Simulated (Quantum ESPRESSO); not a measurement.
# Projected density of states of magnetic LiCuO2, part 2 of 2

Wanted: the exchange-split electronic structure of LiCuO2.

Quantum ESPRESSO 7.5; PBE; plane waves with GBRV 1.5 PBE potentials, no spin-orbit coupling.

So far: The structure; The magnetic state.

### Step 3. Projected density of states

Level of this step: PBE; plane waves with GBRV 1.5 PBE potentials, no spin-orbit coupling, projections on orthogonalised atomic orbitals (Quantum ESPRESSO).

Contents of projwfc.in:

```
&PROJWFC
  prefix = 'pwscf'
  outdir = './tmp'
  filpdos = 'pdos'
  ngauss = 0
  degauss = 0.01
  DeltaE = 0.05
  Emin = -1.63
  Emax = 12.37
/
```

The run is started by

```sh
> OMP_NUM_THREADS=1 mpirun -n 2 projwfc.x -nk 2 -in projwfc.in > projwfc.out
```

What it wrote:

```text
[banner, memory and clock lines left out]
Program PROJWFC v.7.5 starts

     [... lines left out ...]
     IMPORTANT: XC functional enforced from input :
     Exchange-correlation= PBE
                           (   1   4   3   4   0   0   0)
     Any further DFT definition will be discarded
     Please, verify this is what you really want

     G-vector sticks info

     Check: negative core charge=   -0.000003

     Gaussian broadening (read from input): ngauss,degauss=   0    0.010000

     Calling projwave ....

  Problem Sizes
  natomwfc =           52
  nbnd     =           50
  nkstot   =           40
  npwx     =         2262
  nkb      =          106

     Atomic states used for projection
     (read from pseudopotential files):

     state #   1: atom   1 (Li ), wfc  1 (l=0 m= 1)
     state #   2: atom   1 (Li ), wfc  2 (l=0 m= 1)
     state #   3: atom   1 (Li ), wfc  3 (l=1 m= 1)
     state #   4: atom   1 (Li ), wfc  3 (l=1 m= 2)
     state #   5: atom   1 (Li ), wfc  3 (l=1 m= 3)
     state #   6: atom   2 (Li ), wfc  1 (l=0 m= 1)
     state #   7: atom   2 (Li ), wfc  2 (l=0 m= 1)
     state #   8: atom   2 (Li ), wfc  3 (l=1 m= 1)
     state #   9: atom   2 (Li ), wfc  3 (l=1 m= 2)
     state #  10: atom   2 (Li ), wfc  3 (l=1 m= 3)
     state #  11: atom   3 (Cu1), wfc  1 (l=0 m= 1)
     state #  12: atom   3 (Cu1), wfc  2 (l=1 m= 1)
     state #  13: atom   3 (Cu1), wfc  2 (l=1 m= 2)
     state #  14: atom   3 (Cu1), wfc  2 (l=1 m= 3)
     state #  15: atom   3 (Cu1), wfc  3 (l=2 m= 1)
     state #  16: atom   3 (Cu1), wfc  3 (l=2 m= 2)
     state #  17: atom   3 (Cu1), wfc  3 (l=2 m= 3)
     state #  18: atom   3 (Cu1), wfc  3 (l=2 m= 4)
     state #  19: atom   3 (Cu1), wfc  3 (l=2 m= 5)
     state #  20: atom   3 (Cu1), wfc  4 (l=0 m= 1)
     state #  21: atom   3 (Cu1), wfc  5 (l=1 m= 1)
     state #  22: atom   3 (Cu1), wfc  5 (l=1 m= 2)
     state #  23: atom   3 (Cu1), wfc  5 (l=1 m= 3)
     state #  24: atom   4 (Cu2), wfc  1 (l=0 m= 1)
     state #  25: atom   4 (Cu2), wfc  2 (l=1 m= 1)
     state #  26: atom   4 (Cu2), wfc  2 (l=1 m= 2)
     state #  27: atom   4 (Cu2), wfc  2 (l=1 m= 3)
     state #  28: atom   4 (Cu2), wfc  3 (l=2 m= 1)
     state #  29: atom   4 (Cu2), wfc  3 (l=2 m= 2)
     state #  30: atom   4 (Cu2), wfc  3 (l=2 m= 3)
     state #  31: atom   4 (Cu2), wfc  3 (l=2 m= 4)
     state #  32: atom   4 (Cu2), wfc  3 (l=2 m= 5)
     state #  33: atom   4 (Cu2), wfc  4 (l=0 m= 1)
     state #  34: atom   4 (Cu2), wfc  5 (l=1 m= 1)
     state #  35: atom   4 (Cu2), wfc  5 (l=1 m= 2)
     state #  36: atom   4 (Cu2), wfc  5 (l=1 m= 3)
     state #  37: atom   5 (O  ), wfc  1 (l=0 m= 1)
     state #  38: atom   5 (O  ), wfc  2 (l=1 m= 1)
     state #  39: atom   5 (O  ), wfc  2 (l=1 m= 2)
     state #  40: atom   5 (O  ), wfc  2 (l=1 m= 3)
     state #  41: atom   6 (O  ), wfc  1 (l=0 m= 1)
     state #  42: atom   6 (O  ), wfc  2 (l=1 m= 1)
     state #  43: atom   6 (O  ), wfc  2 (l=1 m= 2)
     state #  44: atom   6 (O  ), wfc  2 (l=1 m= 3)
     state #  45: atom   7 (O  ), wfc  1 (l=0 m= 1)
     state #  46: atom   7 (O  ), wfc  2 (l=1 m= 1)
     state #  47: atom   7 (O  ), wfc  2 (l=1 m= 2)
     state #  48: atom   7 (O  ), wfc  2 (l=1 m= 3)
     state #  49: atom   8 (O  ), wfc  1 (l=0 m= 1)
     state #  50: atom   8 (O  ), wfc  2 (l=1 m= 1)
     state #  51: atom   8 (O  ), wfc  2 (l=1 m= 2)
     state #  52: atom   8 (O  ), wfc  2 (l=1 m= 3)

 [... projections of the bands left out ...]

Lowdin Charges:

     Atom #   1: total charge =   2.8683, s =  2.1474, p =  0.7210, d =  0.0000,
                 spin up      =   1.4313, s =  1.0728,
                 spin up      =   1.4313, p =  0.3585, pz=  0.1447, px=  0.1069, py=  0.1069,
                 spin up      =   1.4313, d =  0.0000, dz2=  0.0000, dxz=  0.0000, dyz=  0.0000, dx2-y2=  0.0000, dxy=  0.0000,
                 spin down    =   1.4370, s =  1.0746,
                 spin down    =   1.4370, p =  0.3624, pz=  0.1419, px=  0.1102, py=  0.1102,
                 spin down    =   1.4370, d =  0.0000, dz2=  0.0000, dxz=  0.0000, dyz=  0.0000, dx2-y2=  0.0000, dxy=  0.0000,
                 polarization =  -0.0057, s = -0.0018, p = -0.0039, d =  0.0000,
     Atom #   2: total charge =   2.8683, s =  2.1474, p =  0.7210, d =  0.0000,
                 spin up      =   1.4370, s =  1.0746,
                 spin up      =   1.4370, p =  0.3624, pz=  0.1419, px=  0.1102, py=  0.1102,
                 spin up      =   1.4370, d =  0.0000, dz2=  0.0000, dxz=  0.0000, dyz=  0.0000, dx2-y2=  0.0000, dxy=  0.0000,
                 spin down    =   1.4313, s =  1.0728,
                 spin down    =   1.4313, p =  0.3585, pz=  0.1447, px=  0.1069, py=  0.1069,
                 spin down    =   1.4313, d =  0.0000, dz2=  0.0000, dxz=  0.0000, dyz=  0.0000, dx2-y2=  0.0000, dxy=  0.0000,
                 polarization =   0.0057, s =  0.0018, p =  0.0039, d =  0.0000,
     Atom #   3: total charge =  18.4470, s =  2.3898, p =  7.0047, d =  9.0524,
                 spin up      =   9.6199, s =  1.1853,
                 spin up      =   9.6199, p =  3.4868, pz=  1.1565, px=  1.1651, py=  1.1651,
                 spin up      =   9.6199, d =  4.9477, dz2=  0.9911, dxz=  0.9894, dyz=  0.9894, dx2-y2=  0.9890, dxy=  0.9890,
                 spin down    =   8.8271, s =  1.2045,
                 spin down    =   8.8271, p =  3.5179, pz=  1.1646, px=  1.1767, py=  1.1767,
                 spin down    =   8.8271, d =  4.1047, dz2=  0.9755, dxz=  0.7307, dyz=  0.7307, dx2-y2=  0.8339, dxy=  0.8339,
                 polarization =   0.7928, s = -0.0191, p = -0.0311, d =  0.8431,
     Atom #   4: total charge =  18.4470, s =  2.3898, p =  7.0047, d =  9.0524,
                 spin up      =   8.8271, s =  1.2045,
                 spin up      =   8.8271, p =  3.5179, pz=  1.1646, px=  1.1767, py=  1.1767,
                 spin up      =   8.8271, d =  4.1047, dz2=  0.9755, dxz=  0.7307, dyz=  0.7307, dx2-y2=  0.8338, dxy=  0.8338,
                 spin down    =   9.6199, s =  1.1853,
                 spin down    =   9.6199, p =  3.4868, pz=  1.1565, px=  1.1651, py=  1.1651,
                 spin down    =   9.6199, d =  4.9478, dz2=  0.9911, dxz=  0.9894, dyz=  0.9894, dx2-y2=  0.9890, dxy=  0.9890,
                 polarization =  -0.7928, s =  0.0191, p =  0.0311, d = -0.8431,
     Atom #   5: total charge =   6.3393, s =  1.6143, p =  4.7250, d =  0.0000,
                 spin up      =   2.9450, s =  0.7976,
                 spin up      =   2.9450, p =  2.1475, pz=  0.7085, px=  0.7195, py=  0.7195,
                 spin up      =   2.9450, d =  0.0000, dz2=  0.0000, dxz=  0.0000, dyz=  0.0000, dx2-y2=  0.0000, dxy=  0.0000,
                 spin down    =   3.3943, s =  0.8167,
                 spin down    =   3.3943, p =  2.5776, pz=  0.8675, px=  0.8550, py=  0.8550,
                 spin down    =   3.3943, d =  0.0000, dz2=  0.0000, dxz=  0.0000, dyz=  0.0000, dx2-y2=  0.0000, dxy=  0.0000,
                 polarization =  -0.4492, s = -0.0191, p = -0.4301, d =  0.0000,
     Atom #   6: total charge =   6.3393, s =  1.6143, p =  4.7250, d =  0.0000,
                 spin up      =   3.3943, s =  0.8167,
                 spin up      =   3.3943, p =  2.5775, pz=  0.8675, px=  0.8550, py=  0.8550,
                 spin up      =   3.3943, d =  0.0000, dz2=  0.0000, dxz=  0.0000, dyz=  0.0000, dx2-y2=  0.0000, dxy=  0.0000,
                 spin down    =   2.9450, s =  0.7976,
                 spin down    =   2.9450, p =  2.1475, pz=  0.7085, px=  0.7195, py=  0.7195,
                 spin down    =   2.9450, d =  0.0000, dz2=  0.0000, dxz=  0.0000, dyz=  0.0000, dx2-y2=  0.0000, dxy=  0.0000,
                 polarization =   0.4492, s =  0.0191, p =  0.4301, d =  0.0000,
     Atom #   7: total charge =   6.2690, s =  1.6402, p =  4.6288, d =  0.0000,
                 spin up      =   3.4527, s =  0.8309,
                 spin up      =   3.4527, p =  2.6219, pz=  0.8849, px=  0.8685, py=  0.8685,
                 spin up      =   3.4527, d =  0.0000, dz2=  0.0000, dxz=  0.0000, dyz=  0.0000, dx2-y2=  0.0000, dxy=  0.0000,
                 spin down    =   2.8163, s =  0.8094,
                 spin down    =   2.8163, p =  2.0069, pz=  0.7170, px=  0.6450, py=  0.6450,
                 spin down    =   2.8163, d =  0.0000, dz2=  0.0000, dxz=  0.0000, dyz=  0.0000, dx2-y2=  0.0000, dxy=  0.0000,
                 polarization =   0.6364, s =  0.0215, p =  0.6149, d =  0.0000,
     Atom #   8: total charge =   6.2691, s =  1.6402, p =  4.6288, d =  0.0000,
                 spin up      =   2.8163, s =  0.8094,
                 spin up      =   2.8163, p =  2.0069, pz=  0.7170, px=  0.6450, py=  0.6450,
                 spin up      =   2.8163, d =  0.0000, dz2=  0.0000, dxz=  0.0000, dyz=  0.0000, dx2-y2=  0.0000, dxy=  0.0000,
                 spin down    =   3.4528, s =  0.8309,
                 spin down    =   3.4528, p =  2.6219, pz=  0.8849, px=  0.8685, py=  0.8685,
                 spin down    =   3.4528, d =  0.0000, dz2=  0.0000, dxz=  0.0000, dyz=  0.0000, dx2-y2=  0.0000, dxy=  0.0000,
                 polarization =  -0.6364, s = -0.0215, p = -0.6149, d =  0.0000,
     Spilling Parameter:   0.0022
```

Wall time 2.1 s (2 MPI ranks of Arm Neoverse V2, shared host); peak memory 0.15 GiB; 4.4 s of CPU time.

The density of states has structure finer than the step of the table below, so its rows give means over 0.5 eV, whole bins alone (the curve runs from -9.00 to 5.05 eV). Peaks (eV: height): up -4.65: 4.86, -4.05: 5.38, -2.90: 4.65, -2.05: 5.85; down -4.65: 4.86, -4.05: 5.38, -2.90: 4.65, -2.05: 5.85; Li1 p up -5.65: 0.0613, -4.70: 0.0785, -3.95: 0.0618, 0.35: 0.0424; Li1 p down -5.50: 0.0754, -4.75: 0.0643, -4.05: 0.0475, -0.80: 0.0482; Cu3 d up -5.10: 1.41, -4.60: 1.23, -3.05: 2.33, -2.35: 1.23.

Gaussian broadening of 0.136 eV on the SCF mesh. The density of states by energy, zero at the Fermi level; means over each step; 7 of 10 lines; values in states/eV/cell:

```
energy (eV)      up    down  Li1 p up  Li1 p down  Cu3 d up  Cu3 d down  Cu4 d up
       -7.0  3.3e-5  3.3e-5         0           0    4.7e-6           0         0
       -6.5   0.171   0.171   0.00267     0.00467    0.0371      7.8e-5    7.8e-5
       -6.0    1.25    1.25    0.0204      0.0248     0.297      0.0305    0.0305
       -5.5    3.59    3.59    0.0484      0.0562      1.10       0.161     0.160
       -5.0    3.98    3.98    0.0466      0.0542      1.10       0.453     0.453
       -4.5    3.27    3.27    0.0484      0.0339     0.793       0.498     0.498
       -4.0    4.13    4.13    0.0473      0.0372     0.757        1.38      1.38
       -3.5    2.93    2.93    0.0186      0.0214     0.978       0.630     0.630
       -3.0    4.24    4.24    0.0198      0.0213      1.79       0.763     0.763
       -2.5    4.13    4.13    0.0287      0.0271     0.972        1.13      1.13
       -2.0    4.51    4.51    0.0288      0.0200     0.591        1.65      1.65
       -1.5    2.46    2.46    0.0240      0.0168    0.0518       0.991     0.991
       -1.0    2.79    2.79    0.0230      0.0315     0.527       0.419     0.419
       -0.5    2.15    2.15    0.0104      0.0263     0.744      0.0128    0.0128
        0.0   0.832   0.832   0.00601      0.0101     0.131       0.203     0.203
        0.5    2.38    2.38    0.0342      0.0216   0.00535        1.06      1.06
        1.0    1.17    1.17   0.00904     0.00359    4.6e-4       0.464     0.464
        1.5  0.0139  0.0139    4.4e-5      1.6e-5         0     0.00519   0.00519
        2.0       0       0         0           0         0           0         0
        2.5       0       0         0           0         0           0         0
        3.0       0       0         0           0         0           0         0
        3.5       0       0         0           0         0           0         0
        4.0  0.0128  0.0128    1.9e-4           0         0           0         0
        4.5  0.0363  0.0363   0.00287     0.00202    4.9e-5      1.9e-5    1.9e-5
```

### Step 4. Results

```json
{"state": "antiferromagnetic", "largest moment in a sphere": "0.889 μB"}
```

The most distinct maxima of the density of states (up) lie at -5.45, -4.65, -4.05, -2.90 and -2.05 eV, the highest at -2.05 eV. These are Kohn–Sham states without spin–orbit coupling, on the mesh of the self-consistent run. The moments are opposed on like sites, so the totals of the two spins are equal and the projections on single atoms show the splitting. Energies are free energies at an electronic temperature of 1160 K, which lowers moments and differences where the moments are itinerant. No Hubbard term acts here. In such compounds local and semilocal functionals without one often delocalise the d electrons, and can shrink or lose moments and miss the size, sign and order of the couplings. The smearing term is large for its width, so states at the Fermi level are partly filled: at this level the cell is a metal or has a gap of a few widths at most.

[Logs and program files are shortened in this print: banners, set-up blocks, solver, clock and traceback lines can be left out without a mark of their own.]

[Logs are printed without paths, hosts, clocks, repeated set-up lines and the standing remarks that a program may print on its own settings, such as how far it seeks lower states.]

[Hosts, paths, dates, database ids (printed as entryN), source tags and the programs' standing remarks are cut or masked in the printed files.]

[Where a cell is said to come from a database of computed structures, the database is the Materials Project.]
